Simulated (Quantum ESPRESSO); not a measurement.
**ZrO2 (Cubic zirconia): the LO frequency by hand**

How high does the longitudinal optical mode of ZrO2 (Cubic zirconia) lie, given the transverse one, the Born charge and ε∞?

Program: Quantum ESPRESSO 7.5. Level of theory: DFT LDA, scalar-relativistic, plane waves, PseudoDojo norm-conserving pseudopotentials. Results are calculated unless marked as measured.

The database entry behind the starting cell differs from later determinations by our own check (about 0.5 % short), so it need not match the best structure at ambient conditions.

### Step 1. The relaxed structure

The structure is cubic, space group Fm-3m (No. 225). Conventional cell: a = 5.024 Å, b = 5.024 Å, c = 5.024 Å, α = 90.00°, β = 90.00°, γ = 90.00°. Nearest to Zr lie 8 O at 2.18 Å. Nearest to O lie 4 Zr at 2.18 Å. Farther neighbours and most contacts between anions are not listed.

This is the cell after its relaxation at this level of theory, not the database cell from which that began.

### Step 2. What the response run gave

A linear-response run on the relaxed cell, with the response to an electric field; only its zone-centre results are used. Cutoff 92 Ry, k mesh 8×8×8.

The log of the run:

```text
[banners, grids, parts of the stress and lines that vanish by symmetry left out]
Program PHONON v.7.5
     Reading xml data from directory:

[...]
Exchange-correlation= PW
                           (   1   4   0   0   0   0   0)
[...]
kinetic-energy cut-off    =      92.0000  Ry
     charge density cut-off    =     368.0000  Ry
     convergence threshold     =      1.0E-18
[...]
Exchange-correlation= PW
                           (   1   4   0   0   0   0   0)
[...]
q = (   0.0000000   0.0000000   0.0000000 )
     49 Sym.Ops. (with q -> -q+G )
     G cutoff =  420.1541  (  25605 G-vectors)     FFT grid: ( 45, 45, 45)
     number of k points=    29
[...]
Mode symmetry, O_h (m-3m)  point group:
[...]
Dielectric constant
[...]
End of electric fields calculation
          Dielectric constant in cartesian axis
          (       5.770393066       0.000000000       0.000000000 )
          (       0.000000000       5.770393066      -0.000000000 )
          (       0.000000000      -0.000000000       5.770393066 )
          Effective charges (d Force / dE) in cartesian axis without acoustic sum rule applied (asr)
           atom    1  Zr    Mean Z*:        5.74221
      Ex  (        5.74221       -0.00000       -0.00000 )
      Ey  (       -0.00000        5.74221        0.00000 )
      Ez  (       -0.00000       -0.00000        5.74221 )
           atom    2  O     Mean Z*:       -2.87095
      Ex  (       -2.87095        0.00000       -0.00000 )
      Ey  (        0.00000       -2.87095       -0.00000 )
      Ez  (        0.00000       -0.00000       -2.87095 )
           atom    3  O     Mean Z*:       -2.87095
      Ex  (       -2.87095        0.00000        0.00000 )
      Ey  (        0.00000       -2.87095        0.00000 )
      Ez  (        0.00000        0.00000       -2.87095 )
          Effective charges Sum: Mean:        0.00031
[...]
Effective charges (d Force / dE) in cartesian axis with asr applied:
           atom    1  Zr    Mean Z*:        5.74211
[...]
atom    2  O     Mean Z*:       -2.87105
[...]
atom    3  O     Mean Z*:       -2.87105
[...]
Representation #   1 modes #   1   2   3
[...]
End of self-consistent calculation
     Convergence has been achieved
     Representation #   2 modes #   4   5   6
[...]
End of self-consistent calculation
     Convergence has been achieved
     Representation #   3 modes #   7   8   9
[...]
End of self-consistent calculation
     Convergence has been achieved
[...]
Dielectric constant in cartesian axis
          (       5.770393066       0.000000000       0.000000000 )
          (       0.000000000       5.770393066      -0.000000000 )
          (       0.000000000      -0.000000000       5.770393066 )
          Effective charges (d Force / dE) in cartesian axis without acoustic sum rule applied (asr)
           atom    1  Zr    Mean Z*:        5.74221
      Ex  (        5.74221       -0.00000       -0.00000 )
      Ey  (       -0.00000        5.74221        0.00000 )
      Ez  (       -0.00000       -0.00000        5.74221 )
           atom    2  O     Mean Z*:       -2.87095
      Ex  (       -2.87095        0.00000       -0.00000 )
      Ey  (        0.00000       -2.87095       -0.00000 )
      Ez  (        0.00000       -0.00000       -2.87095 )
           atom    3  O     Mean Z*:       -2.87095
      Ex  (       -2.87095        0.00000        0.00000 )
      Ey  (        0.00000       -2.87095        0.00000 )
      Ez  (        0.00000        0.00000       -2.87095 )
          Effective charges Sum: Mean:        0.00031
[...]
Effective charges (d Force / dE) in cartesian axis with asr applied:
           atom    1  Zr    Mean Z*:        5.74211
[...]
atom    2  O     Mean Z*:       -2.87105
[...]
atom    3  O     Mean Z*:       -2.87105
[...]
q = (    0.000000000   0.000000000   0.000000000 )
[...]
freq (    1) =       0.034659 [THz] =       1.156115 [cm-1]
     freq (    2) =       0.034659 [THz] =       1.156115 [cm-1]
     freq (    3) =       0.034659 [THz] =       1.156115 [cm-1]
     freq (    4) =       7.944276 [THz] =     264.992508 [cm-1]
     freq (    5) =       7.944276 [THz] =     264.992508 [cm-1]
     freq (    6) =       7.944276 [THz] =     264.992508 [cm-1]
     freq (    7) =      17.471812 [THz] =     582.796900 [cm-1]
     freq (    8) =      17.471812 [THz] =     582.796900 [cm-1]
     freq (    9) =      17.471812 [THz] =     582.796900 [cm-1]
[...]
Mode symmetry, O_h (m-3m)  point group:
     freq (   1-   3) =          1.2  [cm-1]   --> T_1u G_15  G_4- I
     freq (   4-   6) =        265.0  [cm-1]   --> T_1u G_15  G_4- I
     freq (   7-   9) =        582.8  [cm-1]   --> T_2g G_25' G_5+ R

   JOB DONE.
```

| quantity | value |
| --- | --- |
| cell volume Ω (Å³) | 31.708 |
| mass of Zr (u) | 91.224 |
| mass of O (u) | 15.999 |
| Born charge of Zr, raw (e) | 5.742 |
| Born charge of O, raw (e) | -2.871 |
| ε∞ | 5.770 |
| ω(TO) after the sum rule (cm⁻¹) | 265.0 |

### Step 3. The calculation

The charges must sum to zero over the cell; taking off their mean, 0.000 e, leaves Z* = 5.742 e on Zr. In the polar mode Zr moves against the two O, so the reduced mass is μ = 91.22 × 32.00 / 123.22 = 23.689 u.

A longitudinal wave builds up a field that adds to the restoring force: ω(LO)² = ω(TO)² + 4π Z*² / (μ Ω ε∞), in Hartree atomic units. With μ = 43182 electron masses and Ω = 213.98 bohr³ the second term is 7.7711e-06 Ha², or 374326 cm⁻² (1 Ha = 219474.6 cm⁻¹).

So ω(LO) = √(70214 + 374326) = 666.7 cm⁻¹, and by the Lyddane-Sachs-Teller relation ε₀ = ε∞ (ω(LO)/ω(TO))² = 36.53.

### Step 4. Check against the program

The analysis program adds the same non-analytic term to the full matrix, here for q along (1 0 0).

The log of the run:

```text
[banners, grids, parts of the stress and lines that vanish by symmetry left out]
[banner, memory and clock lines left out]
Program DYNMAT v.7.5

     Reading Dynamical Matrix from file g.dyn
     ...Force constants read
     ...epsilon and Z* read

     Polarizability (A^3 units)
     multiply by 0.386081 for Clausius-Mossotti correction
        12.036867    0.000000    0.000000
         0.000000   12.036867   -0.000000
         0.000000   -0.000000   12.036867

     IR activities are in (D/A)^2/amu units

# mode   [cm-1]    [THz]      IR
    1      0.00    0.0000    0.0000
    2      0.00    0.0000    0.0000
[...]
8    582.79   17.4716    0.0000
    9    666.74   19.9883   32.1120

[end of the log left out, with the tail of the file of modes that dynmat.x writes under the same name]
```

ε₀ comes from the program's run without a direction of q.

```
    quantity  by hand  program
ω(LO) (cm⁻¹)    666.7    666.7
          ε₀    36.53    36.53
```

### Step 5. What came out

| Item | Value |
| --- | --- |
| TO mode | 265.0 cm⁻¹ |
| LO mode | 666.7 cm⁻¹ |
| static dielectric constant | 36.53 |

In words: The LO mode of ZrO2 (Cubic zirconia) lies at 667 cm⁻¹, 402 cm⁻¹ above the TO mode; the formula meets the program within 0.1 cm⁻¹, as it must for a cubic crystal with one polar mode. ω(LO)² − ω(TO)² goes with Z*²/ε∞: an error of 5 % in ε∞ would move the LO mode by 13.5 cm⁻¹, and semilocal functionals tend to overestimate ε∞. These are harmonic values at zero temperature, at the volume of this functional, for the structure held cubic; stability elsewhere in the zone is no part of this calculation.

Measured cost of this study's runs, whether or not they are used above (LDA, ZrO2, 3 atoms, k-mesh 8×8×8, cutoff 92 Ry), on shared hosts:

| program | run | hardware | runs | wall time |
| --- | --- | --- | --- | --- |
| Quantum ESPRESSO's pw.x | SCF | 4 MPI ranks of Arm Neoverse N1 | 1 | 23 s |
| Quantum ESPRESSO's ph.x | phonons by linear response | 4 MPI ranks of Arm Neoverse N1 | 1 | 9 min |
| Quantum ESPRESSO's dynmat.x | zone-centre modes, IR and Raman | 1 thread of Arm Neoverse N1 | 2 | 0.48 s each |

Each time is that of one step. Some steps read the files of earlier runs, which need not all be listed here.

[Host names and launcher messages were left out of these logs when they were recorded.]

[Logs are printed without paths, hosts, clocks, repeated set-up lines and the standing remarks that a program may print on its own settings, such as how far it seeks lower states.]

[Hosts, paths, dates, database ids (printed as entryN), source tags and the programs' standing remarks are cut or masked in the printed files.]
